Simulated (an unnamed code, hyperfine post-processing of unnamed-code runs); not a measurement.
## Where the muon stops in LuBrO

Wanted: stable muon positions in LuBrO, their energies and their couplings to electrons and nuclei. The muon is a hydrogen atom in the runs.

Main program and level: unnamed code; DFT, PBE, plane-wave PAW, PAW set soft_1, spin-polarised where the cell is neutral, scalar-relativistic.

Most raw output is cut from this account.

## (1) Starting point

The cell holds 25 atoms: 8 Lu, 8 Br, 8 O and 1 H. Cell: a = 7.529 Å, b = 7.529 Å, c = 9.906 Å, α = 67.7°, β = 67.7°, γ = 90.0°. It derives from LuBrO. Nearest the centre at fractional (-0.005, -0.008, 0.002): H25 at 0.00 Å, Br9 at 2.33 Å, Br16 at 2.34 Å, Br10 at 2.38 Å, Br14 at 2.42 Å, Lu1 at 3.56 Å, Lu8 at 3.60 Å, Lu3 at 3.61 Å. The cell carries charge +1.

## (2) Start at (-0.005, -0.008, 0.002), cell charge +1

The muon is put into a void, 2.33 Å from the nearest atom. The cell has one electron fewer, as for a bare positive muon.

Contents of input.yaml:

```yaml
crystal:
  lattice:
    - [0.0, -7.5292, 0.0]
    - [-7.5292, 0.0, 0.0]
    - [-3.7646, -3.7646, -8.354]
  atoms:
    - { symbol: Lu, position: [0.81638, 0.56638, 0.36724] }
    - { symbol: Lu, position: [0.31638, 0.56638, 0.36724] }
    - { symbol: Lu, position: [0.81638, 0.06638, 0.36724] }
    - { symbol: Lu, position: [0.31638, 0.06638, 0.36724] }
    - { symbol: Lu, position: [0.43362, 0.68362, 0.63276] }
    - { symbol: Lu, position: [0.93362, 0.68362, 0.63276] }
    - { symbol: Lu, position: [0.43362, 0.18362, 0.63276] }
    - { symbol: Lu, position: [0.93362, 0.18362, 0.63276] }
[... 13 atom lines left out ...]
    - { symbol: O, position: [0.25, 0.75, 0.5] }
    - { symbol: O, position: [0.75, 0.25, 0.5] }
    - { symbol: O, position: [0.25, 0.25, 0.5] }
    - { symbol: H, position: [-0.00518, -0.00784, 0.00239] }
total_charge: 1
kpoints:
  mp_grid: { grid: [2, 2, 2] }
scf:
  lower_state_search: "off"
  occupations: { method: fermi_dirac, width: 0.02 }
hamiltonian:
  xc: pbe
  pseudopotentials: { kind: paw, paw: { folder: soft_1 } }
output:
  forces: true
# [... lines on directions and stored grids left out ...]
relax:
  f_tol: 0.03
  max_steps: 35
```

The run is started by

```console
> dft run input.yaml --threads 4 --pin off --max-ram 8192MiB --backend cpu --events-out ev --progress --plain --runs-dir out
```

Elapsed: 3.4 min, on 4 threads of Arm Neoverse V1, shared host; peak memory 2.1 GiB; 13 min of CPU time.

Relaxation path:

| step | energy less that of the first step (eV) | largest force component (eV/Å) |
| --- | --- | --- |
| 1 | 0.0000 | 0.7204 |
| 2 | -0.3991 | 0.3892 |
| 3 | -0.4333 | 0.3163 |
| 4 | -0.5202 | 0.5822 |
| 5 | -0.7048 | 0.7680 |
| 6 | -0.8958 | 0.7762 |
| 7 | -1.1572 | 0.5727 |
| 8 | -1.3314 | 0.3454 |
| 9 | -1.4236 | 0.1812 |
| 10 | -1.4613 | 0.0458 |
| 11 | -1.4649 | 0.0071 |

The atoms that moved most (Å):

| atom | dx | dy | dz | length |
| --- | --- | --- | --- | --- |
| H25 | 0.844 | 0.858 | 0.019 | 1.203 |
| Br9 | 0.094 | -0.183 | 0.171 | 0.268 |
| Br16 | -0.180 | 0.091 | -0.172 | 0.265 |
| Br10 | -0.074 | -0.151 | 0.017 | 0.169 |
| Br14 | -0.147 | -0.074 | -0.019 | 0.166 |
| Lu4 | -0.080 | 0.011 | -0.044 | 0.092 |
| Lu5 | 0.012 | -0.080 | 0.042 | 0.092 |
| O20 | -0.047 | -0.026 | -0.068 | 0.087 |

Final coordinates:

```cif
data_structure
_symmetry_space_group_name_H-M 'P 1'
_symmetry_Int_Tables_number 1
_cell_length_a 7.5292
_cell_length_b 7.5292
_cell_length_c 9.9062
_cell_angle_alpha 67.665
_cell_angle_beta 67.665
_cell_angle_gamma 90.000
_cell_volume 473.58
loop_
_atom_site_label
_atom_site_type_symbol
_atom_site_fract_x
_atom_site_fract_y
_atom_site_fract_z
_atom_site_occupancy
Lu1 Lu 0.82770 0.56824 0.36302 1
Lu2 Lu 0.31710 0.56724 0.36786 1
Lu3 Lu 0.82404 0.07408 0.36785 1
Lu4 Lu 0.31228 0.07434 0.37251 1
Lu5 Lu 0.44682 0.68461 0.62770 1
Lu6 Lu 0.93495 0.68487 0.63231 1
Lu7 Lu 0.44181 0.19185 0.63236 1
Lu8 Lu 0.93125 0.19063 0.63716 1
Br9 Br 0.69869 0.91180 0.15132 1
Br10 Br 0.18514 0.92501 0.16976 1
Br11 Br 0.66383 0.40623 0.16981 1
Br12 Br 0.16595 0.42139 0.17124 1
Br13 Br 0.59242 0.33727 0.82888 1
Br14 Br 0.09465 0.35431 0.83044 1
Br15 Br 0.57641 0.83357 0.83039 1
Br16 Br 0.06350 0.84947 0.84881 1
O17 O 0.51023 0.50739 0.49198 1
O18 O 0.00404 0.50403 0.50009 1
O19 O 0.50338 0.00334 0.50019 1
O20 O 0.99931 0.00211 0.50819 1
O21 O 0.75988 0.75691 0.49191 1
O22 O 0.25573 0.75567 0.50015 1
O23 O 0.75489 0.25488 0.50012 1
O24 O 0.24877 0.25171 0.50823 1
H25 H 0.88204 0.88120 0.00011 1
```

Nearest to the muon at the end: Br 1.70 Å, Br 1.70 Å, Lu 3.33 Å, Lu 3.33 Å, Br 3.39 Å, Br 3.39 Å. The second moment of the nuclear dipoles gives a zero-field width Δ of 0.296 μs⁻¹.

## (3) Start at (-0.005, -0.008, 0.002), neutral cell

The muon is put into a void, 2.33 Å from the nearest atom. The cell keeps the electron, as for muonium.

input.yaml, as its differences from that of step 2:

```diff
@@ -30,4 +30,5 @@
     - { symbol: O, position: [0.25, 0.25, 0.5] }
-    - { symbol: H, position: [-0.00518, -0.00784, 0.00239] }
-total_charge: 1
+    - { symbol: H, position: [-0.00518, -0.00784, 0.00239], spin: 0.8 }
+magnetization:
+  spin_polarized: true
 kpoints:
```

Elapsed: 2.5 min, on 4 threads; peak memory 2.5 GiB.

Relaxation path:

| step | energy less that of the first step (eV) | largest force component (eV/Å) |
| --- | --- | --- |
| 1 | 0.0000 | 0.2909 |
| 2 | -0.0044 | 0.2891 |
| 3 | -0.0451 | 0.0704 |
| 4 | -0.0473 | 0.0041 |

The atoms that moved most (Å):

| atom | dx | dy | dz | length |
| --- | --- | --- | --- | --- |
| Br16 | 0.080 | -0.001 | 0.017 | 0.081 |
| Br9 | -0.003 | 0.074 | -0.018 | 0.076 |
| Br10 | -0.003 | -0.066 | -0.016 | 0.068 |
| Br14 | -0.059 | 0.000 | 0.014 | 0.060 |
| H25 | -0.020 | -0.019 | 0.016 | 0.032 |
| Br15 | -0.006 | 0.000 | -0.021 | 0.021 |
| Br13 | 0.000 | 0.000 | -0.020 | 0.020 |
| Br11 | -0.001 | -0.003 | 0.019 | 0.019 |

The relaxed structure:

```cif
data_structure
_symmetry_space_group_name_H-M 'P 1'
_symmetry_Int_Tables_number 1
_cell_length_a 7.5292
_cell_length_b 7.5292
_cell_length_c 9.9062
_cell_angle_alpha 67.665
_cell_angle_beta 67.665
_cell_angle_gamma 90.000
_cell_volume 473.58
loop_
_atom_site_label
_atom_site_type_symbol
_atom_site_fract_x
_atom_site_fract_y
_atom_site_fract_z
_atom_site_occupancy
Lu1 Lu 0.81674 0.56620 0.36634 1
Lu2 Lu 0.31618 0.56616 0.36737 1
Lu3 Lu 0.81667 0.06731 0.36648 1
Lu4 Lu 0.31611 0.06610 0.36749 1
Lu5 Lu 0.43353 0.68346 0.63272 1
Lu6 Lu 0.93348 0.68344 0.63277 1
Lu7 Lu 0.43365 0.18311 0.63370 1
Lu8 Lu 0.93245 0.18309 0.63375 1
Br9 Br 0.65324 0.91343 0.17392 1
Br10 Br 0.17192 0.91350 0.17377 1
Br11 Br 0.66567 0.41536 0.16951 1
Br12 Br 0.16494 0.41534 0.16954 1
Br13 Br 0.58467 0.33468 0.83059 1
Br14 Br 0.08678 0.34454 0.82656 1
Br15 Br 0.58464 0.83540 0.83067 1
Br16 Br 0.08701 0.82635 0.82617 1
O17 O 0.50060 0.49923 0.49997 1
O18 O 0.99919 0.49921 0.50003 1
O19 O 0.50053 0.00053 0.50012 1
O20 O 0.99910 0.00050 0.50018 1
O21 O 0.75080 0.75084 0.49818 1
O22 O 0.24979 0.74971 0.50011 1
O23 O 0.74990 0.24997 0.50006 1
O24 O 0.24892 0.24890 0.50197 1
H25 H 0.99829 0.99581 0.00043 1
```

Nearest to the muon at the end: Br 2.42 Å, Br 2.43 Å, Br 2.44 Å, Br 2.45 Å, Lu 3.58 Å, Lu 3.59 Å. The cell's moment is 1.00 μB; no contact coupling was obtained.

## (4) Start at (0.742, 0.991, -0.004), cell charge +1

The muon is put 1.47 Å from its nearest atom, a rough guess at a bonding site. The cell has one electron fewer, as for a bare positive muon.

input.yaml, as its differences from that of step 3:

```diff
@@ -30,5 +30,4 @@
     - { symbol: O, position: [0.25, 0.25, 0.5] }
-    - { symbol: H, position: [-0.00518, -0.00784, 0.00239], spin: 0.8 }
-magnetization:
-  spin_polarized: true
+    - { symbol: H, position: [0.74173, 0.99069, -0.00415] }
+total_charge: 1
 kpoints:
@@ -43,3 +42,2 @@
   forces: true
-# [... lines on directions and stored grids left out ...]
 relax:
```

The job ended after 2.6 min (4 threads; peak memory 2 GiB; 10 min of CPU time).

Relaxation path:

| step | energy less that of the first step (eV) | largest force component (eV/Å) |
| --- | --- | --- |
| 1 | 0.0000 | 0.8321 |
| 2 | -0.0894 | 0.6030 |
| 3 | -0.2107 | 0.3894 |
| 4 | -0.2425 | 0.1288 |
| 5 | -0.2792 | 0.1733 |
| 6 | -0.3360 | 0.1995 |
| 7 | -0.4108 | 0.2268 |
| 8 | -0.4945 | 0.2454 |
| 9 | -0.5340 | 0.2517 |
| 10 | -0.5160 | 0.4947 |
| 11 | -0.5455 | 0.0204 |

Relaxation step 10 was tried and not accepted.

The atoms that moved most (Å):

| atom | dx | dy | dz | length |
| --- | --- | --- | --- | --- |
| H25 | 0.828 | 0.835 | -0.032 | 1.176 |
| Br15 | -0.167 | -0.167 | -0.166 | 0.289 |
| Br9 | 0.107 | 0.106 | 0.178 | 0.233 |
| Br13 | -0.140 | 0.006 | -0.017 | 0.141 |
| Br16 | 0.007 | -0.139 | -0.016 | 0.141 |
| Lu3 | -0.082 | -0.082 | -0.042 | 0.124 |
| Br10 | -0.076 | 0.075 | 0.019 | 0.109 |
| Br11 | 0.075 | -0.076 | 0.018 | 0.109 |

Nearest to the muon at the end: Br 1.70 Å, Br 1.70 Å, Lu 3.33 Å, Lu 3.33 Å, Br 3.40 Å, Br 3.40 Å. The second moment of the nuclear dipoles gives a zero-field width Δ of 0.296 μs⁻¹.

## (5) Start at (0.629, 0.879, 0.000), neutral cell

The electron is added to the relaxed positive state, to see whether it binds there.

Contents of input.yaml:

```yaml
crystal:
  lattice:
    - [0.0, -7.5292, 0.0]
    - [-7.5292, 0.0, 0.0]
    - [-3.7646, -3.7646, -8.354]
  atoms:
    - { symbol: Lu, position: [0.8244052465, 0.5673811264, 0.3676542781] }
    - { symbol: Lu, position: [0.318436803, 0.568379951, 0.3629527306] }
    - { symbol: Lu, position: [0.8247966519, 0.0747860367, 0.3722673705] }
    - { symbol: Lu, position: [0.317446519, 0.0743836067, 0.3676769803] }
    - { symbol: Lu, position: [0.4349093393, 0.684857533, 0.6274594827] }
    - { symbol: Lu, position: [0.9419793424, 0.6851613955, 0.6321908106] }
    - { symbol: Lu, position: [0.4352063424, 0.1919182228, 0.6321998781] }
    - { symbol: Lu, position: [0.9409022719, 0.1908772008, 0.6370811548] }
[... 13 atom lines left out ...]
    - { symbol: O, position: [0.2576570107, 0.7571340745, 0.4917364476] }
    - { symbol: O, position: [0.7524310351, 0.2518480098, 0.5079895476] }
    - { symbol: O, position: [0.2542628138, 0.2550876906, 0.5000019254] }
    - { symbol: H, position: [0.6289321757, 0.8787818719, -0.000315862], spin: 0.8 }
magnetization:
  spin_polarized: true
kpoints:
  mp_grid: { grid: [2, 2, 2] }
scf:
  lower_state_search: "off"
  occupations: { method: fermi_dirac, width: 0.02 }
hamiltonian:
  xc: pbe
  pseudopotentials: { kind: paw, paw: { folder: soft_1 } }
output:
  forces: true
# [... lines on directions and stored grids left out ...]
relax:
  f_tol: 0.03
  max_steps: 35
```

Run time: 8.4 min. Hardware: 4 threads; peak memory 2.6 GiB.

Step by step:

| step | energy less that of the first step (eV) | largest force component (eV/Å) |
| --- | --- | --- |
| 1 | 0.0000 | 0.7805 |
| 2 | -0.3248 | 0.8353 |
| 3 | -0.7177 | 0.3731 |
| 4 | -0.8234 | 0.3004 |
| 5 | -0.8954 | 0.3682 |
| 6 | -0.9844 | 0.4541 |
| 7 | -1.0981 | 0.4638 |
| 8 | -1.2171 | 0.4036 |
| 9 | -1.3301 | 0.1898 |
| 10 | -1.3977 | 0.0965 |
| 11 | -1.4285 | 0.0522 |
| 12 | -1.4394 | 0.0282 |
| 13 | -1.4396 | 0.0297 |

The atoms that moved most (Å):

| atom | dx | dy | dz | length |
| --- | --- | --- | --- | --- |
| H25 | 0.904 | 0.905 | -0.743 | 1.480 |
| Br9 | -0.219 | -0.218 | -0.134 | 0.337 |
| Br15 | 0.094 | 0.093 | 0.174 | 0.219 |
| Br10 | -0.037 | -0.107 | 0.025 | 0.116 |
| Br11 | -0.107 | -0.037 | 0.026 | 0.116 |
| Lu2 | -0.073 | -0.073 | 0.036 | 0.110 |
| Br13 | 0.067 | -0.079 | 0.024 | 0.106 |
| Br16 | -0.079 | 0.067 | 0.024 | 0.106 |

The relaxed structure:

```xyz
25
Lattice="0.0000 -7.5292 0.0000 -7.5292 0.0000 0.0000 -3.7646 -3.7646 -8.3540" Properties=species:S:1:pos:R:3 pbc="T T T"
Lu   -5.7193   -7.6017   -3.0287
Lu   -5.7191   -3.8371   -2.9964
Lu   -1.9545   -7.6017   -3.0406
Lu   -1.9545   -3.8373   -3.0287
Lu   -7.5897   -5.7077   -5.2525
Lu   -7.5897   -9.4956   -5.2523
Lu   -3.8484   -5.7077   -5.2523
Lu   -3.8484   -9.4956   -5.2521
Br   -7.6407   -5.7587   -1.3915
Br   -7.6422   -1.9144   -1.3912
Br   -3.7964   -5.7602   -1.3912
Br   -3.7962   -1.9143   -1.3913
Br   -5.7194   -7.6018   -6.9114
Br   -5.7180   -3.8360   -6.8936
Br   -9.4848   -7.6028   -6.9103
Br   -9.4838   -3.8375   -6.9114
O    -5.7189   -5.7190   -4.1303
O    -5.7191   -1.9549   -4.1301
O    -1.9545   -5.7172   -4.1642
O    -1.9546   -1.9575   -4.1639
O    -7.5991   -7.6017   -4.1642
O    -7.6010   -3.8370   -4.1303
O    -3.8395   -7.6018   -4.1640
O    -3.8368   -3.8372   -4.1301
H    -5.7111   -3.8291   -0.7404
```

Nearest to the muon at the end: Br 2.18 Å, Lu 2.26 Å, Br 2.79 Å, Br 2.80 Å, Br 2.80 Å, Br 2.81 Å. The cell's moment is 1.00 μB; no contact coupling was obtained.

## (6) The sites together

| start | cell charge | energy above the lowest of this charge (eV) | nearest atoms (Å) | A_iso (MHz) | Δ (μs⁻¹) |
| --- | --- | --- | --- | --- | --- |
| 1 | +1 | 0.00 | Br 1.70, Br 1.70 | - | 0.296 |
| 1 | 0 | 0.53 | Br 2.42, Br 2.43 | - | - |
| 2 | +1 | 0.00 | Br 1.70, Br 1.70 | - | 0.296 |
| 2 | 0 | 0.00 | Br 2.18, Lu 2.26 | - | - |

## (7) What came out

| Quantity | Value |
| --- | --- |
| lowest site found, positive muon | Br 1.70, Br 1.70 Å; Δ 0.296 μs⁻¹ |
| lowest site found, neutral cell | Br 2.18, Lu 2.26 Å; no coupling read |

What this shows: The positive muon sits between Br and Br, at 1.70 and 1.70 Å. In zero field the polarisation of the positive muon would relax on a scale of 1/Δ = 3.4 μs. Two starts end with the same nearest neighbours, probably on sites alike in the crystal; the cell's shape and the force tolerance can still part their energies a little. Only a few starting points were tried, so a lower site may exist. The muon is held at rest: its zero-point motion, several tenths of an eV, can reorder sites and changes contact couplings. A charged cell sits in a uniform background, and the muon's images lie only 7.5 Å apart, which can shift site energies by tenths of an eV. Semilocal functionals tend to spread the electron of a neutral centre too far.

[Logs are printed without paths, hosts, clocks, repeated set-up lines and the standing remarks that a program may print on its own settings, such as how far it seeks lower states.]

[Hosts, paths, dates, database ids (printed as entryN), source tags and the programs' standing remarks are cut or masked in the printed files.]
